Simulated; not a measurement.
## SrO (Fm-3m): I_O, q = −1

How does the lattice of SrO (Fm-3m) respond to I_O at charge −1, and which states lie at the filling edge? The model is a cell of 54 host atoms with 1 O taken out and 1 I put in.

Calculated with an electronic-structure code; plane-wave PAW DFT, r2SCAN; relaxation and single points of a defect supercell at fixed charge in a uniform background.

## Step 1: The starting structure

The cell holds 54 atoms: 27 Sr, 26 O and 1 I. Cell: a = 10.947 Å, b = 10.947 Å, c = 10.947 Å, α = 60.0°, β = 60.0°, γ = 60.0°. It derives from SrO (space group Fm-3m). Nearest the centre at fractional (0.667, 0.667, 0.333): I52 at 0.00 Å, Sr27 at 2.58 Å, Sr33 at 2.58 Å, Sr31 at 2.58 Å, Sr43 at 2.58 Å, Sr45 at 2.58 Å, Sr49 at 2.58 Å, O46 at 3.65 Å. The cell carries charge −1.

Screening for the image-charge correction: ε∞ = 3.86, ε0 = 21.43, computed on the host (DFPT, PBEsol, on the r2SCAN cell), and a cell off the functional's own equilibrium shifts the ionic part.

The cell's shortest repeat is 10.9 Å.

The run is spin-polarised, with the moment locked to 2 μB.

## Step 2: Relaxation, r2SCAN

Each atom starts 0.05 Å or so off its site in a random direction: a symmetric start keeps its symmetry, and would miss off-centre moves and Jahn–Teller distortions. Forces are taken at one point at (¼, ¼, ¼). The cell holds 1 electron more than the neutral one, with a uniform background that keeps it neutral on the whole. The moment is locked at 2 μB to get this spin state; other moments, where tried, are runs of their own.

qm1_M2.relax/input.yaml reads:

```yaml
crystal:
  lattice:
    - [0.0, 7.74040792, 7.74040792]
    - [7.74040792, 0.0, 7.74040792]
    - [7.74040792, 7.74040792, 0.0]
  atoms:
    - { symbol: Sr, position: [0.16666667, 0.16666667, 0.16666667] }
    - { symbol: O, position: [0.0, 0.0, 0.0] }
    - { symbol: Sr, position: [0.16666667, 0.16666667, 0.5] }
    - { symbol: O, position: [0.0, 0.0, 0.33333333] }
    - { symbol: Sr, position: [0.16666667, 0.16666667, 0.83333333] }
    - { symbol: O, position: [0.0, 0.0, 0.66666667] }
    - { symbol: Sr, position: [0.16666667, 0.5, 0.16666667] }
    - { symbol: O, position: [0.0, 0.33333333, 0.0] }
    - { symbol: Sr, position: [0.16666667, 0.5, 0.5] }
    - { symbol: O, position: [0.0, 0.33333333, 0.33333333] }
    - { symbol: Sr, position: [0.16666667, 0.5, 0.83333333] }
    - { symbol: O, position: [0.0, 0.33333333, 0.66666667] }
    - { symbol: Sr, position: [0.16666667, 0.83333333, 0.16666667] }
    - { symbol: O, position: [0.0, 0.66666667, 0.0] }
    - { symbol: Sr, position: [0.16666667, 0.83333333, 0.5] }
    - { symbol: O, position: [0.0, 0.66666667, 0.33333333] }
    - { symbol: Sr, position: [0.16666667, 0.83333333, 0.83333333] }
    - { symbol: O, position: [0.0, 0.66666667, 0.66666667] }
    - { symbol: Sr, position: [0.5, 0.16666667, 0.16666667] }
    - { symbol: O, position: [0.33333333, 0.0, 0.0] }
    - { symbol: Sr, position: [0.5, 0.16666667, 0.5] }
    - { symbol: O, position: [0.33333333, 0.0, 0.33333333] }
    - { symbol: Sr, position: [0.5, 0.16666667, 0.83333333] }
    - { symbol: O, position: [0.33333333, 0.0, 0.66666667] }
    - { symbol: Sr, position: [0.5, 0.5, 0.16666667] }
    - { symbol: O, position: [0.33333333, 0.33333333, 0.0] }
    - { symbol: Sr, position: [0.5, 0.5, 0.5] }
    - { symbol: O, position: [0.33333333, 0.33333333, 0.33333333] }
    - { symbol: Sr, position: [0.5, 0.5, 0.83333333] }
    - { symbol: O, position: [0.33333333, 0.33333333, 0.66666667] }
    - { symbol: Sr, position: [0.5, 0.83333333, 0.16666667] }
    - { symbol: O, position: [0.33333333, 0.66666667, 0.0] }
    - { symbol: Sr, position: [0.5, 0.83333333, 0.5] }
    - { symbol: O, position: [0.33333333, 0.66666667, 0.33333333] }
    - { symbol: Sr, position: [0.5, 0.83333333, 0.83333333] }
    - { symbol: O, position: [0.33333333, 0.66666667, 0.66666667] }
    - { symbol: Sr, position: [0.83333333, 0.16666667, 0.16666667] }
    - { symbol: O, position: [0.66666667, 0.0, 0.0] }
    - { symbol: Sr, position: [0.83333333, 0.16666667, 0.5] }
    - { symbol: O, position: [0.66666667, 0.0, 0.33333333] }
    - { symbol: Sr, position: [0.83333333, 0.16666667, 0.83333333] }
    - { symbol: O, position: [0.66666667, 0.0, 0.66666667] }
    - { symbol: Sr, position: [0.83333333, 0.5, 0.16666667] }
    - { symbol: O, position: [0.66666667, 0.33333333, 0.0] }
    - { symbol: Sr, position: [0.83333333, 0.5, 0.5] }
    - { symbol: O, position: [0.66666667, 0.33333333, 0.33333333] }
    - { symbol: Sr, position: [0.83333333, 0.5, 0.83333333] }
    - { symbol: O, position: [0.66666667, 0.33333333, 0.66666667] }
    - { symbol: Sr, position: [0.83333333, 0.83333333, 0.16666667] }
    - { symbol: O, position: [0.66666667, 0.66666667, 0.0] }
    - { symbol: Sr, position: [0.83333333, 0.83333333, 0.5] }
    - { symbol: I, position: [0.66666667, 0.66666667, 0.33333333] }
    - { symbol: Sr, position: [0.83333333, 0.83333333, 0.83333333] }
    - { symbol: O, position: [0.66666667, 0.66666667, 0.66666667] }
  host:
    repeats: [3, 3, 3]
    atoms:
      - { symbol: Sr, position: [0.5, 0.5, 0.5] }
      - { symbol: O, position: [0.0, 0.0, 0.0] }
total_charge: -1
basis:
  ecutwfc: 500
  xc_grid: 2
hamiltonian:
  xc: r2scan
  pseudopotentials: { kind: paw, paw: { folder: soft_1 } }
kpoints:
  mp_grid: { grid: [1, 1, 1], shift: [0.25, 0.25, 0.25] }
magnetization:
  spin_polarized: true
  initial_magnetization: 2
  spin_locking: { lock_magnetization: hard }
scf:
  occupations: { method: fixed }
  max_iter: 100
output:
  forces: true
  charged_corrections:
    epsilon: 3.86
    static_epsilon: 21.43
    defect_position: [0.666667, 0.666667, 0.333333]
relax:
  f_tol: 0.02
  max_steps: 80
  random_displacement: { amplitude: 0.05, seed: 5677 }
checkpoint:
  write: "../qm1_M2.relax.run"
  compress: false
  write_wavefunctions: true
  write_every: 100000
```

Run with:

```console
$ dft run input.yaml --threads 4 --pin off --max-ram 15073MiB --backend cpu --events-out ev --progress --plain --runs-dir out
```

Numbers of over 12 decimals in the logs are rounded to 6 here.

Log:

```text
[... repeated set-up lines and file paths are left out, and long positions are rounded to six places ...]
Warning: This run holds its total moment fixed (magnetization.spin_locking.lock_magnetization: hard) and mixes its density by anderson or broyden (scf.mixing.algorithm, typed or taken by auto). [...]
Engine: dft, x86_64-unknown-linux-gnu
Pseudopotentials: kind: paw
Pseudopotential: Sr, paw, valence charge 10, recommended cutoff 500 eV (meta_gga), soft_1/Sr.paw
Pseudopotential: O, paw, valence charge 6, recommended cutoff 500 eV (meta_gga), soft_1/O.paw
Pseudopotential: I, paw, valence charge 17, recommended cutoff 500 eV (meta_gga), soft_1/I.paw
Functional definition: r2SCAN
  parameter k0 = 0.174
  parameter k1 = 0.065
  parameter a1 = 4.9479
  exchange = r2scan_x(k0 = k0, k1 = k1, a1 = a1)
  correlation = r2scan_c
Crystal: 54 atoms, lattice volume = 927.516 Å³
Basis set: ecut = 500 eV, 23505 PW (Γ), exchange–correlation on 160×160×160 points (8 copies of the dense FFT grid, shifted against one another)
Bands: 277, of which v1, the nominal top of the filled ones, is band 222 counted from 1 (221 counted from 0)
Symmetry: 1 space group operations
k-points: 1
Non-local potential: Sr, projectors of the file, l = 0: 3, l = 1: 2, l = 2: 2
Non-local potential: O, projectors of the file, l = 0: 2, l = 1: 2, l = 2: 1
Non-local potential: I, projectors of the file, l = 0: 2, l = 1: 2, l = 2: 2, l = 3: 1
PAW form: soft (Blöchl's): semilocal exchange-correlation on the pseudo side does not see the compensation charge
PAW frozen core: Sr, regenerated for the run's functional (the file was generated under x = pbe(κ = 0.804, μ = 0.219515), c = pbe(β = 0.066725))
PAW frozen core: O, regenerated for the run's functional (the file was generated under x = pbe(κ = 0.804, μ = 0.219515), c = pbe(β = 0.066725))
PAW frozen core: I, regenerated for the run's functional (the file was generated under x = pbe(κ = 0.804, μ = 0.219515), c = pbe(β = 0.066725))
PAW one-centre angular grid: Sr, 302 points (default); XC on 160 Gauss nodes
PAW one-centre angular grid: O, 302 points (default); XC on 160 Gauss nodes
PAW one-centre angular grid: I, 590 points (default); XC on 160 Gauss nodes
Initial density: superposition of atomic densities (chi_scale 0.1, normalization cell, long waves kept (reshape's long-wave potential 0.03 eV rms))
Starting moments: Σ|m| = 2 μB on 54 of 54 sites
Initial wavefunctions: pseudopotential atomic-orbital guess
Functional: x = r2scan, c = r2scan; τ floored in thin density (d = 2e-4 eV/Å³)
SCF iter   1: F=—  HF=-118369.663821 eV  |F-HF|=—  |Δ(HF+E_count)|=         —  Δρ=4.02e-2 (↑4.02e-2 ↓3.88e-2)  dr2=4.65e1  dr2_τ=5.20e-1  dr2_m=4.36e-2  M=2.000 μB ∫|m|=2.007 μB  β_m=1.20  ethr=3.10e-3  ⟨swp⟩=9.0  Hψ=2360  notcnv=0  defer=104
preconditioner: auto → Resta (q_TF=auto, 2.413 Å⁻¹)  ε∞=3.2  [insulator: Δε(μ)=0.061 eV  Ē_g=15.846 eV  n_scr=228 (ndim 8)  ℏωp=23.8 eV  f_vac=0.000  ε∞_Penn≈3.2]
spin=Collinear: Resta preconditioning applied to the charge; magnetization (m = ρ↑ − ρ↓) channel mixes plain (no charge-response kernel on spin).
SCF iter   2: F=—  HF=-118366.263804 eV  |F-HF|=—  |Δ(HF+E_count)|=    3.40e0  Δρ=1.60e-2 (↑1.60e-2 ↓1.59e-2)  dr2=9.70e0  dr2_τ=1.87e-1  dr2_m=2.49e-3  M=2.000 μB ∫|m|=2.126 μB  β_m=1.20  ethr=3.10e-3  ⟨swp⟩=6.0  Hψ=1235  notcnv=0  defer=103  κ⁻¹=1.0e0(r=1)
SCF iter   3: F=—  HF=-118366.521348 eV  |F-HF|=—  |Δ(HF+E_count)|=   2.58e-1  Δρ=1.00e-2 (↑1.00e-2 ↓9.98e-3)  dr2=4.46e0  dr2_τ=3.30e-2  dr2_m=2.22e-4  M=2.000 μB ∫|m|=2.143 μB  β_m=1.20  ethr=2.18e-3  ⟨swp⟩=3.0  Hψ=704  notcnv=0  defer=103  κ⁻¹=3.3e-2(r=2)
SCF iter   4: F=—  HF=-118367.727479 eV  |F-HF|=—  |Δ(HF+E_count)|=    1.21e0  Δρ=3.65e-3 (↑3.61e-3 ↓3.65e-3)  dr2=5.58e-1  dr2_τ=4.58e-3  dr2_m=2.30e-4  M=2.000 μB ∫|m|=2.163 μB  β_m=1.20  ethr=1.00e-3  ⟨swp⟩=3.0  Hψ=1057  notcnv=0  defer=103  κ⁻¹=7.4e-3(r=3)
SCF iter   5: F=—  HF=-118367.835995 eV  |F-HF|=—  |Δ(HF+E_count)|=   1.09e-1  Δρ=2.00e-3 (↑2.00e-3 ↓1.98e-3)  dr2=1.15e-1  dr2_τ=1.50e-3  dr2_m=5.40e-5  M=2.000 μB ∫|m|=2.166 μB  β_m=1.20  ethr=1.26e-4  ⟨swp⟩=3.5  Hψ=811  notcnv=0  defer=106  κ⁻¹=9.5e-4(r=4)
SCF iter   6: F=—  HF=-118367.864120 eV  |F-HF|=—  |Δ(HF+E_count)|=   2.81e-2  Δρ=6.08e-4 (↑5.98e-4 ↓6.08e-4)  dr2=1.04e-2  dr2_τ=2.29e-4  dr2_m=5.66e-5  M=2.000 μB ∫|m|=2.167 μB  β_m=1.20  ethr=2.58e-5  ⟨swp⟩=5.5  Hψ=929  notcnv=0  defer=106  κ⁻¹=1.1e-4(r=5)
SCF iter   7: F=—  HF=-118367.868344 eV  |F-HF|=—  |Δ(HF+E_count)|=   4.22e-3  Δρ=2.34e-4 (↑2.34e-4 ↓2.26e-4)  dr2=1.89e-3  dr2_τ=3.27e-5  dr2_m=1.65e-5  M=2.000 μB ∫|m|=2.166 μB  β_m=1.20  ethr=2.34e-6  ⟨swp⟩=3.0  Hψ=1079  notcnv=0  defer=106  κ⁻¹=4.3e-5(r=6)
SCF iter   8: F=—  HF=-118367.870612 eV  |F-HF|=—  |Δ(HF+E_count)|=   2.27e-3  Δρ=1.29e-4 (↑1.21e-4 ↓1.29e-4)  dr2=4.20e-4  dr2_τ=7.66e-6  dr2_m=3.80e-6  M=2.000 μB ∫|m|=2.165 μB  β_m=1.20  ethr=4.27e-7  ⟨swp⟩=3.5  Hψ=960  notcnv=0  defer=106  κ⁻¹=8.8e-6(r=7)
SCF iter   9: F=—  HF=-118367.870811 eV  |F-HF|=—  |Δ(HF+E_count)|=   1.98e-4  Δρ=6.55e-5 (↑6.29e-5 ↓6.55e-5)  dr2=1.08e-4  dr2_τ=2.19e-6  dr2_m=1.76e-6  M=2.000 μB ∫|m|=2.164 μB  β_m=1.20  ethr=9.47e-8  ⟨swp⟩=3.5  Hψ=928  notcnv=0  defer=106  κ⁻¹=2.3e-6(r=8)
SCF iter  10: F=—  HF=-118367.870878 eV  |F-HF|=—  |Δ(HF+E_count)|=   6.69e-5  Δρ=3.87e-5 (↑3.87e-5 ↓3.46e-5)  dr2=4.09e-5  dr2_τ=6.40e-7  dr2_m=7.87e-7  M=2.000 μB ∫|m|=2.163 μB  β_m=1.20  ethr=2.44e-8  ⟨swp⟩=4.0  Hψ=914  notcnv=0  defer=106  κ⁻¹=2.7e-6(r=8)
SCF iter  11: F=—  HF=-118367.870887 eV  |F-HF|=—  |Δ(HF+E_count)|=   9.77e-6  Δρ=3.17e-5 (↑3.17e-5 ↓2.68e-5)  dr2=2.70e-5  dr2_τ=3.81e-7  dr2_m=2.92e-7  M=2.000 μB ∫|m|=2.163 μB  β_m=1.20  ethr=9.22e-9  ⟨swp⟩=3.5  Hψ=856  notcnv=0  defer=106  κ⁻¹=1.0e-6(r=8)
SCF iter  12: F=—  HF=-118367.870894 eV  |F-HF|=—  |Δ(HF+E_count)|=   7.13e-6  Δρ=1.76e-5 (↑1.70e-5 ↓1.76e-5)  dr2=5.76e-6  dr2_τ=1.65e-7  dr2_m=7.97e-8  M=2.000 μB ∫|m|=2.163 μB  β_m=1.20  ethr=2.25e-9  ⟨swp⟩=4.5  Hψ=2398  notcnv=0  κ⁻¹=2.4e-6(r=8)
SCF iter  13: F=—  HF=-118367.870899 eV  |F-HF|=—  |Δ(HF+E_count)|=   4.32e-6  Δρ=7.51e-6 (↑7.51e-6 ↓6.86e-6)  dr2=1.21e-6  dr2_τ=2.59e-8  dr2_m=8.33e-8  M=2.000 μB ∫|m|=2.163 μB  β_m=1.20  ethr=1.30e-9  ⟨swp⟩=5.5  Hψ=1864  notcnv=0  κ⁻¹=5.9e-6(r=8)
SCF iter  14: F=-118367.870899 eV  HF=-118367.870900 eV  |F-HF|=2.46e-7  |Δ(HF+E_count)|=   8.31e-7  Δρ=3.61e-6 (↑3.61e-6 ↓3.17e-6)  dr2=4.73e-7  dr2_τ=3.45e-9  dr2_m=2.73e-8  M=2.000 μB ∫|m|=2.163 μB  ethr=2.72e-10  ⟨swp⟩=5.0  Hψ=1498  notcnv=0
SCF 1 converged in 14 iterations: F = -118367.870899 eV  dr2 = 4.73e-7
[...]
SCF iter   4: F=—  HF=-118373.037024 eV  |F-HF|=—  |Δ(HF+E_count)|=   7.54e-6  Δρ=2.19e-5 (↑2.19e-5 ↓2.18e-5)  dr2=1.52e-5  dr2_τ=2.79e-7  dr2_m=7.18e-9  M=2.000 μB ∫|m|=2.267 μB  β_m=1.20  ethr=3.75e-8  ⟨swp⟩=3.0  Hψ=779  notcnv=0  defer=105  κ⁻¹=1.2e-3(r=3)
SCF iter   5: F=—  HF=-118373.038780 eV  |F-HF|=—  |Δ(HF+E_count)|=   1.76e-3  Δρ=1.29e-5 (↑1.29e-5 ↓1.29e-5)  dr2=5.74e-6  dr2_τ=6.60e-8  dr2_m=2.00e-9  M=2.000 μB ∫|m|=2.267 μB  β_m=1.20  ethr=3.42e-9  ⟨swp⟩=2.0  Hψ=781  notcnv=0  defer=105  κ⁻¹=4.2e-4(r=4)
SCF iter   6: F=—  HF=-118373.038781 eV  |F-HF|=—  |Δ(HF+E_count)|=   9.13e-7  Δρ=4.81e-6 (↑4.72e-6 ↓4.81e-6)  dr2=6.09e-7  dr2_τ=1.25e-8  dr2_m=3.08e-9  M=2.000 μB ∫|m|=2.267 μB  β_m=1.20  ethr=1.29e-9  ⟨swp⟩=3.0  Hψ=914  notcnv=0  defer=105  κ⁻¹=7.1e-5(r=5)
SCF iter   7: F=—  HF=-118373.038781 eV  |F-HF|=—  |Δ(HF+E_count)|=   1.44e-7  Δρ=2.44e-6 (↑2.44e-6 ↓2.41e-6)  dr2=1.04e-7  dr2_τ=2.86e-9  dr2_m=4.87e-10  M=2.000 μB ∫|m|=2.267 μB  β_m=1.20  ethr=1.37e-10  ⟨swp⟩=2.0  Hψ=789  notcnv=0  defer=105  κ⁻¹=8.1e-6(r=6)
SCF iter   8: F=—  HF=-118373.038781 eV  |F-HF|=—  |Δ(HF+E_count)|=   6.94e-8  Δρ=1.09e-6 (↑1.04e-6 ↓1.09e-6)  dr2=2.28e-8  dr2_τ=7.75e-10  dr2_m=6.35e-10  M=2.000 μB ∫|m|=2.267 μB  β_m=1.20  ethr=2.25e-11  ⟨swp⟩=4.0  Hψ=1662  notcnv=0  κ⁻¹=2.9e-6(r=7)
SCF iter   9: F=-118373.038781 eV  HF=-118373.038781 eV  |F-HF|=5.24e-10  |Δ(HF+E_count)|=   1.21e-9  Δρ=3.86e-7 (↑3.86e-7 ↓3.82e-7)  dr2=2.68e-9  dr2_τ=8.83e-11  dr2_m=4.15e-11  M=2.000 μB ∫|m|=2.267 μB  ethr=5.14e-12  ⟨swp⟩=3.5  Hψ=1365  notcnv=0
SCF 6 converged in 9 iterations: F = -118373.038781 eV  dr2 = 2.68e-9
relax step   6: F+E_penalty+E_count = -118373.03878117 eV  Δ(F+E_penalty+E_count) = -1.043e-3 eV  max|allowed force component| = 1.453e-2 eV/Å  Δτ_max = 0.0059 Å  (9 SCF iters, accepted)
NSCF: frozen V_eff on 1 k-points
the band table was solved once a step of the walk had ended and its energy, with any forces and stress, was formed, with the checks that follow a solve (2982 applications of the Hamiltonian). They found nothing against the state; [...]
iter 1 solved again at ethr=1.00e-12 eV; its pass at ethr=3.10e-3 eV (dr2=2.79e-9 eV) is discarded
SCF iter   1: F=—  HF=-118373.038781 eV  |F-HF|=—  |Δ(HF+E_count)|=         —  Δρ=3.85e-7 (↑3.85e-7 ↓3.81e-7)  dr2=2.66e-9  dr2_τ=8.70e-11  dr2_m=4.13e-11  M=2.000 μB ∫|m|=2.267 μB  β_m=1.20  ethr=1.00e-12  ⟨swp⟩=2.0  Hψ=1956  notcnv=0
SCF iter   2: F=-118373.038781 eV  HF=-118373.038781 eV  |F-HF|=6.40e-10  |Δ(HF+E_count)|=  2.62e-10  Δρ=2.71e-7 (↑2.68e-7 ↓2.71e-7)  dr2=1.37e-9  dr2_τ=3.29e-11  dr2_m=2.80e-12  M=2.000 μB ∫|m|=2.267 μB  ethr=1.00e-12  ⟨swp⟩=2.0  Hψ=1006  notcnv=0
SCF 7 converged in 2 iterations: F = -118373.038781 eV  dr2 = 1.37e-9
NSCF: frozen V_eff on 1 k-points
the band table was solved once a step of the walk had ended and its energy, with any forces and stress, was formed, with the checks that follow a solve (1946 applications of the Hamiltonian). They found nothing against the state; [...]
SCF converged after 2 iterations
Stability not checked: this state was not tested for a lower state beside it, because the mixer in use, unlike msr1, does not test its closes by its own steps (another_mixer; see scf.mixing.algorithm and scf.lower_state_search)
Magnetization: 2.0000 μB (223.0000 up, 221.0000 down)
Absolute magnetization: 2.2572 μB (∫|ρ↑−ρ↓|, with the PAW one-centre terms)
Spin contamination: 0.0011 ħ² per cell (⟨S²⟩ above its minimum at these occupations)
Per-site moments (μB) at R_I (Å): [(0.018521, 1.052637), (-0.00229661, 0.965730), (0.018532, 1.052719), [... 51 left out ...]
Free energy (F): -118373.038781 eV
Harris-Foulkes:  -118373.038781 eV  (|F-HF|=6.40e-10)
Internal energy: -118373.038781 eV  (E = F + TS)
E sigma→0 (E₀):  -118373.038781 eV
Fermi energy:    11.901023 (↑ 11.901023, ↓ 7.808225) eV
--- Per-component energies (eV) ---
  E_band       = -2117.208646
  E_kinetic    = 10989.777471
  E_local      = -25320.554453  (includes V_loc(G=0)·N_el)
  E_nonlocal   = 7741.791791
  E_hartree    = 7106.518622
  E_xc         = -6476.292539
  E_vxc        = -7487.236007  (∫ρ·V_xc dr)
  E_paw        = -82305.668239  (= ΣΔE_a)
  E_vpaw       = -2680.582844  (= ΣTr[D̂ρ^β])
  E_aug_tail   = 0.006307  (compensation charges beyond the density's cutoff)
  E_vtau       = 426.551779  (kinetic-family band-sum trace: ∫τ·v_τ [+ j·A + Jᵃ·Aᵃ] dr)
  E_ewald      = -30103.917385
  E_core_change = -4.700356  (= ΣΔE_core)
  E_smearing   = -0.000000  (= −TS)
  E_closure    = -0.000000  (closes the sum)
  E_deformation_potential = -18.971518  (in the stress; not in F)
  Σ components = -118373.038781   (vs F -118373.038781, Δ=0.00e0)
--- Forces (eV/Å), atoms counted from 1 ---
  atom   1  Sr     0.00151614     0.00135126    -0.00228611
  atom   2  O     -0.00220083     0.00223025    -0.00014412
  [... 24 atoms left out ...]
  atom  27  Sr    -0.00207871     0.00023591     0.00211625
  [... 3 atoms left out ...]
  atom  31  Sr    -0.00083634     0.00177469    -0.00100400
  [... 1 atom left out ...]
  atom  33  Sr    -0.00233547    -0.00260919     0.00439069
  [... 2 atoms left out ...]
  atom  36  O     -0.00078385     0.00074094    -0.00098762
  [... 6 atoms left out ...]
  atom  43  Sr     0.00091065     0.00035107    -0.00386047
  [... 1 atom left out ...]
  atom  45  Sr    -0.00094661    -0.00161823    -0.00023190
  [... 2 atoms left out ...]
  atom  48  O     -0.00076284    -0.00101487    -0.00026756
  atom  49  Sr    -0.00122226    -0.00157044     0.00022948
  [... 2 atoms left out ...]
  atom  52  I     -0.00033370     0.00015028    -0.00179506
  [... 1 atom left out ...]
  atom  54  O     -0.00102152     0.00200409     0.00111893
  max |Σ_I F_I| component: 5.22e-3 eV/Å
--- Charged-cell corrections in eV (Makov–Payne, q = -1.000 e, ε = 21.430) ---
  F (periodic)     = -118373.038781  (uncorrected; the corrections below are reported, never added to it)
  E_corr1          = +0.099502  (monopole, q²α_M/2εL)
  F Makov-Payne    = -118372.939279  (F + E_corr1; no measured alignment; for a localised charge, not one spread in a band: unchecked)
  no potential alignment in this run, which stands beside a crystal: run the host's input off dft write-host-input, and read the two finished runs by dft place-levels (neither reads a slab, a wire or a sheet, whose cell leaves a vacuum)
--- Band table (eV) ---
  k-point 0 ↑: bands = ["-37.3977", "-37.3977", "-37.3757", "-37.3689", [... 269 left out ...] "15.9119", "16.0667", "16.1693", "16.1700"]
  k-point 0 ↓: bands = ["-37.3988", "-37.3988", "-37.3763", "-37.3662", [... 269 left out ...] "15.9652", "16.1579", "16.2269", "16.2274"]
--- Relaxed structure (6 steps of the walk, 6 accepted, 0 SCFs on fresh bases) ---
  F+E_penalty+E_count = -118373.03878117 eV   max|allowed force component| = 1.453e-2 eV/Å
  atoms:
    - { symbol: Sr, position: [0.166959, 0.166177, 0.167599] }
    - { symbol: O, position: [0.006101, 0.005405, -0.006318] }
    [... 24 atoms left out ...]
    - { symbol: Sr, position: [0.479827, 0.478982, 0.520884] }
    [... 3 atoms left out ...]
    - { symbol: Sr, position: [0.479744, 0.854937, 0.145034] }
    [... 1 atom left out ...]
    - { symbol: Sr, position: [0.478979, 0.854085, 0.520241] }
    [... 2 atoms left out ...]
    - { symbol: O, position: [0.331707, 0.666593, 0.668241] }
    [... 6 atoms left out ...]
    - { symbol: Sr, position: [0.855701, 0.478995, 0.144989] }
    [... 1 atom left out ...]
    - { symbol: Sr, position: [0.854886, 0.478248, 0.520156] }
    [... 2 atoms left out ...]
    - { symbol: O, position: [0.667343, 0.330985, 0.668278] }
    - { symbol: Sr, position: [0.854869, 0.854178, 0.144344] }
    [... 2 atoms left out ...]
    - { symbol: I, position: [0.667349, 0.666599, 0.332556] }
    [... 1 atom left out ...]
    - { symbol: O, position: [0.668019, 0.667298, 0.667240] }
```

Elapsed: 2.2 min, on 4 threads of Intel Xeon 6975P-C (Granite Rapids), shared host; peak memory 4 GiB.

Relaxation path:

| step | energy less that of the first step (eV) | largest force component (eV/Å) |
| --- | --- | --- |
| 1 | 0.0000 | 6.4016 |
| 2 | -4.0354 | 2.0823 |
| 3 | -5.1282 | 0.2689 |
| 4 | -5.1500 | 0.1630 |
| 5 | -5.1668 | 0.0348 |
| 6 | -5.1679 | 0.0145 |

The atoms that moved most (Å, from the sites as typed, ahead of the random displacement, the mean shift of all atoms taken out):

| atom | dx | dy | dz | length |
| --- | --- | --- | --- | --- |
| Sr43 | -0.324 | 0.006 | 0.006 | 0.324 |
| Sr31 | 0.006 | -0.324 | 0.006 | 0.324 |
| Sr49 | -0.005 | -0.006 | 0.324 | 0.324 |
| Sr33 | 0.324 | -0.006 | -0.006 | 0.324 |
| Sr45 | -0.006 | 0.323 | -0.006 | 0.323 |
| Sr27 | 0.005 | 0.006 | -0.323 | 0.323 |
| O8 | -0.085 | 0.001 | 0.001 | 0.085 |
| O20 | 0.001 | -0.085 | 0.001 | 0.085 |

The largest force component ends at 0.0145 eV/Å, within the tolerance of 0.02 eV/Å. The energy fell by 5.17 eV, counted from the randomly displaced start.

Neighbours of I52 at the end:

| atom | distance (Å) |
| --- | --- |
| Sr49 | 2.903 |
| Sr31 | 2.904 |
| Sr45 | 2.904 |
| Sr27 | 2.904 |
| Sr33 | 2.904 |
| Sr43 | 2.904 |
| O40 | 3.670 |
| O50 | 3.671 |
| O16 | 3.671 |
| O46 | 3.671 |
| O34 | 3.671 |
| O54 | 3.671 |
| O38 | 3.674 |
| O22 | 3.674 |
| O14 | 3.674 |
| O36 | 3.674 |

[end of part 1 of 2]

[Logs are printed without paths, hosts, clocks, repeated set-up lines and the standing remarks that a program may print on its own settings, such as how far it seeks lower states.]

[Hosts, paths, dates, database ids (printed as entryN), source tags and the programs' standing remarks are cut or masked in the printed files.]

[A defect's name tells the site on which it was built; relaxed atoms can leave that site.]

[For some hosts the program warned that the k-mesh of the response run may be too coarse for force constants and the static dielectric constant; such warnings are not shown here.]
